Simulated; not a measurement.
# V_N (site 1) (+1) in a 126-atom cell of Si3N4 (P6_3/m), part 2 of 2

Wanted: the geometry of V_N (site 1) at charge +1 in Si3N4 (P6_3/m), and the states that it brings. We take a cell of 126 host atoms with 1 N taken out.

Plane-wave PAW DFT, PBEsol; relaxation and single points of a defect supercell at fixed charge in a uniform background.

So far: Set-up; Relaxing the atoms, PBEsol.

## (2) Relaxing the atoms, PBEsol (continued)

Level of this step: plane-wave PAW DFT, PBEsol; relaxation of all atoms of a defect supercell at fixed charge in a uniform background; PAW set soft_1.

The steps of the relaxation:

```csv
step,energy less that of the first step (eV),largest force component (eV/Å)
1,0.0000,2.8996
2,-3.1212,1.7168
3,-4.8960,0.1706
4,-4.9013,0.0721
5,-4.9020,0.0622
6,-4.9023,0.0446
7,-4.9026,0.0064
8,-4.9026,0.0065
```

The atoms that moved most (Å, from the sites as typed, ahead of the random displacement, the mean shift of all atoms taken out):

```csv
atom,dx,dy,dz,length
Si56,0.004,-0.082,0.000,0.082
N115,0.019,0.050,-0.008,0.054
N74,0.019,0.049,0.008,0.053
N81,0.008,-0.045,0.020,0.050
N122,0.007,-0.045,-0.020,0.050
N76,0.010,0.035,0.000,0.037
Si44,-0.028,0.011,0.000,0.030
N62,-0.007,0.029,0.000,0.030
```

The largest force component ends at 0.0065 eV/Å, within the tolerance of 0.02 eV/Å. The energy fell by 4.90 eV, counted from the randomly displaced start.

The atoms nearest to the centre after the run:

```csv
atom,distance (Å)
Si59,1.726
Si100,1.731
Si56,1.821
N62,2.759
N81,2.776
N74,2.778
N122,2.780
N115,2.781
N66,2.834
N107,2.837
```

## (3) Levels and charges at this geometry

Defect states can disperse in a cell of this size, so the energy is taken again at a 2×2×2 shifted mesh, on the relaxed structure. This run also reports how far each state near the gap is spread.

The sampling is now a 2×2×2 shifted mesh.

The input, qp1.point/input.yaml:

```yaml
crystal:
  checkpoint: "../qp1.relax.run"
  host: checkpoint
total_charge: 1
basis:
  ecutwfc: 420
  xc_grid: 2
hamiltonian:
  xc: pbesol
  pseudopotentials: { kind: paw, paw: { folder: soft_1 }, xc_functional: pbe }
kpoints:
  mp_grid: { grid: [2, 2, 2], shift: [0.5, 0.5, 0.5] }
scf:
  occupations: { method: fermi_dirac, width: 0.01 }
  max_iter: 80
output:
  forces: true
  eigenvalues: true
  charged_corrections:
    epsilon: [4.29, 4.29, 4.37]
    static_epsilon: [8.29, 8.29, 8.25]
    defect_position: [0.576408, 0.453208, 0.583333]
  eigenstates: { localisation: true }
  populations: true
  band_densities: [{ bands: [v1, v1] }, { bands: [c1, c1] }]
  write_density: true
  write_potential: true
  volumetric_format: npy
checkpoint:
  read: "../qp1.relax.run"
  write: "../qp1.point.run"
  compress: false
  write_wavefunctions: false
  write_every: 100000
```

Command:

```bash
$ dft run input.yaml --threads 8 --pin off --max-ram 22609MiB --backend cpu --events-out ev --progress --plain --runs-dir out
```

Numbers of over 12 decimals in the logs are rounded to 6 here.

Log:

```text
[...]
crystal.checkpoint: the structure is that of <dir>, a `relax` run, at its step 8: its result, under pbesol at a charge of 1 e; 125 atoms read, 0 with a starting moment; crystal.structure_sha256 for this input is
[...]
Crystal: 125 atoms, lattice volume = 1318.628 Å³
Basis set: ecut = 420 eV, 25805 PW (Γ), exchange–correlation on 180×180×120 points (8 copies of the dense FFT grid, shifted against one another)
Bands: 410, of which v1, the nominal top of the filled ones, is band 285 counted from 1 (284 counted from 0)
Symmetry: 1 space group operations
[...]
k-points: 4 of 8 (time reversal used)
[...]
SCF iter   4: F=-60590.354581 eV  HF=-60590.354581 eV  |F-HF|=1.91e-8  |Δ(HF+E_count)|=   1.50e-9  Δρ=1.32e-6  dr2=3.05e-8  ethr=1.75e-11  ⟨swp⟩=15.0  Hψ=11654  notcnv=0
SCF 1 converged in 4 iterations: F = -60590.354581 eV  dr2 = 3.05e-8
[...]
SCF converged after 4 iterations
Free energy (F): -60590.354581 eV
[...]
Internal energy: -60590.354581 eV  (E = F + TS)
E sigma→0 (E₀):  -60590.354581 eV
Fermi energy:    9.144079 eV
[...]
--- Forces (eV/Å), atoms counted from 1 ---
  atom   1  Si     0.00021191    -0.00131388    -0.00026277
  atom   2  Si     0.00232211     0.00185195     0.00006484
  [... 53 atoms left out ...]
  atom  56  Si     0.00564630    -0.00225947    -0.00239382
  [... 2 atoms left out ...]
  atom  59  Si    -0.00118609     0.00339600     0.00220992
  [... 2 atoms left out ...]
  atom  62  N     -0.00141465     0.00142971    -0.00009980
  [... 3 atoms left out ...]
  atom  66  N     -0.00574085    -0.00204165    -0.00132029
  [... 7 atoms left out ...]
  atom  74  N     -0.00270016     0.00051046    -0.00553577
  [... 6 atoms left out ...]
  atom  81  N     -0.00150618     0.00168507    -0.00638480
  [... 18 atoms left out ...]
  atom 100  Si    -0.00232871     0.00741581    -0.00076132
  [... 6 atoms left out ...]
  atom 107  N     -0.00289942    -0.00251421     0.00402601
  [... 7 atoms left out ...]
  atom 115  N     -0.00457299    -0.00391338     0.00487634
  [... 6 atoms left out ...]
  atom 122  N      0.00096540    -0.00216494     0.00351806
  [... 3 atoms left out ...]
  max |Σ_I F_I| component: 2.54e-5 eV/Å
[...]
F Makov-Payne    = n/a  (the rows are of the electrons' constant alone; dft place-levels tells what screens the charge)
[...]
--- Band table (eV) ---
[...]
[... further k-points left out ...]
--- Löwdin populations: 125 sites ---
  site symbol       q [e]
     0     Si      2.6411
     1     Si      2.6387
  [... 53 atoms left out ...]
    55     Si      2.8223
  [... 2 atoms left out ...]
    58     Si      2.9235
  [... 2 atoms left out ...]
    61      N      5.8891
  [... 3 atoms left out ...]
    65      N      5.8804
  [... 7 atoms left out ...]
    73      N      5.8697
  [... 6 atoms left out ...]
    80      N      5.8753
  [... 18 atoms left out ...]
    99     Si      2.9238
  [... 6 atoms left out ...]
   106      N      5.8805
  [... 7 atoms left out ...]
   114      N      5.8697
  [... 6 atoms left out ...]
   121      N      5.8753
  [... 3 atoms left out ...]
  spilling = 0.014091 (of n_electrons = 570.000000)
--- Band densities, each state counted as filled ---
  window                                       electrons  max residual (eV)  cut levels
  bands: [v1, v1]                               2.000000             3.0e-9           0
  bands: [c1, c1]                               2.000000             1.5e-4           0
```

The job ended after 1.9 min (8 threads of Arm Neoverse V2, shared host; peak memory 9 GiB; 15 min of CPU time).

Under PBEsol at a 2×2×2 shifted mesh the largest force component on this structure is 0.01 eV/Å.

States next to the filling edge at the first k-point, on the run's own zero (eigenstates.tsv). The participation number counts the atoms that a state is spread over, of 125; bands count from 0.

```csv
spin,band,energy (eV),occupation,participation,largest share on,share
both,279,7.551,2.00,21.2,N19,0.09
both,280,7.595,2.00,60.3,N64,0.04
both,281,7.634,2.00,37.5,N103,0.05
both,282,7.751,2.00,29.5,N105,0.06
both,283,7.771,2.00,66.4,N104,0.04
both,284,7.841,2.00,40.5,N63,0.06
both,285,10.362,0.00,6.8,Si100,0.25
both,286,10.483,0.00,7.2,Si56,0.31
both,287,12.277,0.00,24.7,Si56,0.11
both,288,12.640,0.00,106.3,Si46,0.02
both,289,12.688,0.00,109.2,Si52,0.02
```

Under PBEsol at the first k-point of a 2×2×2 shifted mesh, the highest filled state is spread over 40 of 125 atoms, and the lowest empty one, 2.52 eV above it, is spread over 7 of 125 atoms.

Löwdin populations of the atoms near the centre, and their excess over far atoms of the same element, which can also hold differences between inequivalent host sites (the log counts sites from 0):

```csv
atom,distance from the centre (Å),electrons,excess
Si59,1.73,2.923,0.284
Si100,1.73,2.924,0.284
Si56,1.82,2.822,0.183
N62,2.76,5.889,-0.010
N81,2.78,5.875,-0.024
N74,2.78,5.870,-0.030
N122,2.78,5.875,-0.024
N115,2.78,5.870,-0.030
```

Smooth density of the highest filled band in the ab plane at fractional z = 0.583, through the centre, with atoms of Si and N within 0.45 Å of it.

Ten steps, logarithmic in the rise over the least value, from '0' (0.00 × 1e-2 Å⁻³) to '9' (2.87 × 1e-2 Å⁻³), each cell a mean:
```
0000000000111100000111368731110000000
0000000000000000011111233212100000000
0000000001100000001111000011100001210
0001100134310000110000100000000145420
0011002466531001101213320000000366310
1110012357631000024656420000001454100
4421011244210000135533200000012331002
9631000111000000122000000100001100137
7411001100000000000000000000000111257
1111001000000000000000000000011111122
0111000012221000000000111100000100110
0000001355421000111111222100000100221
0000001565200001111122221000002325642
0010015762100000011222110000025778741
1110024431002321012211000000146744310
2210001000147631011100000000123200012
2110000111245310000000000000000000122
1000012211111000000000000001000000011
0000000000000000000012210011000000110
0000000000110000000246531111110024530
1000002324320000000366411012100367653
0000025656310000014662001111001346753
0000135432100110124431014552100135421
0000111000012110011000159962100111100
```
Columns run along a (13.2 Å), rows up along b (13.2 Å). Atoms in or near the plane, at fractional coordinates: Si at (0.02, 0.81), Si at (0.35, 0.48), Si at (0.69, 0.14), Si at (0.19, 0.21), Si at (0.53, 0.88), Si at (0.86, 0.55), Si at (0.12, 0.65), Si at (0.45, 0.31), Si at (0.79, 0.98), N at (0.00, 0.67), N at (0.34, 0.34), N at (0.67, 0.00), N at (0.21, 0.46), N at (0.55, 0.12) and more.

Smooth density of the lowest empty band in the ab plane at fractional z = 0.583, through the centre, with atoms of Si and N within 0.45 Å of it.

Ten steps, logarithmic in the rise over the least value, from '0' (0.00 × 1e-3 Å⁻³) to '9' (4.81 × 1e-3 Å⁻³), each cell a mean:
```
0000000000000000000000001000111000000
0000000000000000000000000000100000000
0000000000000000000000000000000000000
0000000000000000000000000000000000000
0000000012100000000000000000000120000
0000000022000000000010000111100110000
2210000000000000000000011111000000001
7421100000000000000001122221000000014
5210000000000000000011122222110000034
0000000000000000000001245554210011001
0000000000000000001245788764222222000
0000000000001111113578999863333200000
0000000000002211135789998642221000000
0000000000012210357899876421000000000
0000000000124542589987653100000000000
0000000001379853789875421000000000000
0000000123578524776643100000000000000
0000000133332125653210000000000000000
0000001222101111111000000000000000000
0000001100000000000000000000000000000
0000000000000000000010000000000002210
0000000000000000000000000000000001100
0000000000000000000000000000000000000
0000000000000000000000001100011100000
```
Columns run along a (13.2 Å), rows up along b (13.2 Å). Atoms in or near the plane, at fractional coordinates: Si at (0.02, 0.81), Si at (0.35, 0.48), Si at (0.69, 0.14), Si at (0.19, 0.21), Si at (0.53, 0.88), Si at (0.86, 0.55), Si at (0.12, 0.65), Si at (0.45, 0.31), Si at (0.79, 0.98), N at (0.00, 0.67), N at (0.34, 0.34), N at (0.67, 0.00), N at (0.21, 0.46), N at (0.55, 0.12) and more.

Electrostatic potential energy in the ab plane at fractional z = 0.583, through the centre, with atoms of Si and N within 0.45 Å of it. With pseudopotentials it is smooth inside the atoms' cores, unlike the true potential.

Ten even steps from '0' (-37 eV) to '9' (13 eV), each cell a mean:
```
9999999999999999999877620252462589999
9999999999999999986322577863236899999
8767899999998999852542689987789999999
3224899986678999732336899999999976686
5526899720179999865544799999988400352
2368998301699999996101799999986103642
4478755668999999995126999999998788876
0154332689999999998889999999999999861
2542633799999999999999999999999987730
8742358999999999999999999999997422467
9877889999998766889999998899873452489
9999999865773223789999998999851334799
9999986101524624899999999999875543599
9999883125622358999999999999998300499
9999998888865458766789999999997225899
9999999999720035221589999999999888999
9999999877511442642689999999999999999
9999985323678742247899999999999999999
8999843633799876789999999866789999999
9998622337999999999875785222589998668
9998765434799999987300442643799961028
9999985002899999985114632347899720279
9999984237999999998789875458865567899
9999998889999999999999850026332279999
```
Columns run along a (13.2 Å; values clipped at the 3rd and 97th percentile), rows up along b (13.2 Å). Atoms in or near the plane, at fractional coordinates: Si at (0.02, 0.81), Si at (0.35, 0.48), Si at (0.69, 0.14), Si at (0.19, 0.21), Si at (0.53, 0.88), Si at (0.86, 0.55), Si at (0.12, 0.65), Si at (0.45, 0.31), Si at (0.79, 0.98), N at (0.00, 0.67), N at (0.34, 0.34), N at (0.67, 0.00), N at (0.21, 0.46), N at (0.55, 0.12) and more.

From the caveats of place-levels on the PBEsol run of this state at a 2×2×2 shifted mesh, each cut to its opening words:

- charge +1: it parts from the run at its places by a charge that spreads by about 1.7 Å along one vector (1.5 Å or more is wide), by its potential at epsilon [4.29, 4.29, [...]

## (4) What came out

| Quantity | Value |
| --- | --- |
| charge | +1 |
| total moment | none, the run has no spin polarisation |
| energy gained in the first finished relaxation of this state as set up | 4.90 eV, from the randomly displaced start |
| largest displacement from the ideal sites | 0.08 Å |
| atoms nearest to the centre | Si 1.73, Si 1.73, Si 1.82, N 2.76, N 2.78, N 2.78, N 2.78, N 2.78, N 2.83, N 2.84 Å |
| highest filled state at the first k-point | spread over 40 of 125 atoms |
| lowest empty state at the first k-point | 2.52 eV above it, spread over 7 of 125 atoms |

**Reading.** At charge +1 the cell relaxes by 4.90 eV from its start (a figure that depends in part on that start) in its first finished relaxation; after the last one (PBEsol) atoms stand up to 0.08 Å from the ideal sites; at the first k-point the highest filled state is spread over 40 of 125 atoms and the lowest empty one lies 2.52 eV above it. place-levels (PBEsol) holds charge +1 at 0 μB, and puts (+2/+1) at 0.00 eV (with band filling) and (+1/0) at 1.64 eV above the valence top, with a gap of 4.19 eV. The energy fell by 4.903 eV from the randomly displaced start; against the sites as typed, Si56 ends farthest off, by 0.08 Å, once the mean shift is taken out. Against a neutral run at the same places, place-levels reads the difference in charge as wide (1.68 Å where it is widest against the cell, wide from 1.51 Å); the carrier so read can be that of either run. Limits: the images are only 8.7 Å apart; PBEsol makes the gap too small and tends to spread out bound carriers.

[Logs are printed without paths, hosts, clocks, repeated set-up lines and the standing remarks that a program may print on its own settings, such as how far it seeks lower states.]

[Hosts, paths, dates, database ids (printed as entryN), source tags and the programs' standing remarks are cut or masked in the printed files.]

[A defect's name tells the site on which it was built; relaxed atoms can leave that site.]

[For some hosts the program warned that the k-mesh of the response run may be too coarse for force constants and the static dielectric constant; such warnings are not shown here.]
